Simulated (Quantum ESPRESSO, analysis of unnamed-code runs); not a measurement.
# Calculated records

Some values are withheld and marked by numbers in brackets.

### Si3N4 (P6_3/m):C_N (0), modes by finite differences (Quantum ESPRESSO)

The cell holds 126 atoms: 54 Si, 71 N and 1 C. Cell: a = 13.212 Å, b = 13.212 Å, c = 8.735 Å, α = 90.0°, β = 90.0°, γ = 120.0°. It derives from Si3N4. Nearest the centre at fractional (0.576, 0.453, 0.583): C83 at 0.03 Å, Si59 at 1.79 Å, Si101 at 1.79 Å, Si56 at 1.82 Å, N62 at 2.84 Å, N81 at 2.84 Å, N123 at 2.84 Å, N74 at 2.85 Å.

- method: Quantum ESPRESSO plane-wave DFT, PBEsol, GBRV 1.5 PBEsol potentials; relaxation of all atoms of a defect supercell at fixed charge in a uniform background (and 2 further levels or steps)
- program: Quantum ESPRESSO 7.5 and analysis of the unnamed code runs 0.2.0
- settings of one run: cutoff 612.256 eV, 296 bands, valence Si: 4.0, N: 5.0, C: 4.0 e, potential kinds Si: us, N: us, C: us
- cost: 25 runs, 2 h in all on 4 MPI ranks of Arm Neoverse V1, shared host (the runs of this entry)
- notes: The program’s warnings: negative rho. Limits: harmonic modes at zero temperature, one cell at the zone centre, and PBEsol’s own bond lengths, which move frequencies by a few per cent; hydrogen in a bridge or a short hydrogen bond is strongly anharmonic, and modes on the outer displaced atoms depend on the cut.
- atoms displaced: 4
- highest modes: [1]
- highest mode lies on: C83, share 0.82

Fill in the bracketed values.

[1] highest modes (Si54CN71 (C_N)): 995, 963, 629, 592 cm⁻¹. The highest mode lies at 995 cm⁻¹, with a share of 0.82 on C83.

[Hosts, paths, dates, database ids (printed as entryN), source tags and the programs' standing remarks are cut or masked in the printed files.]
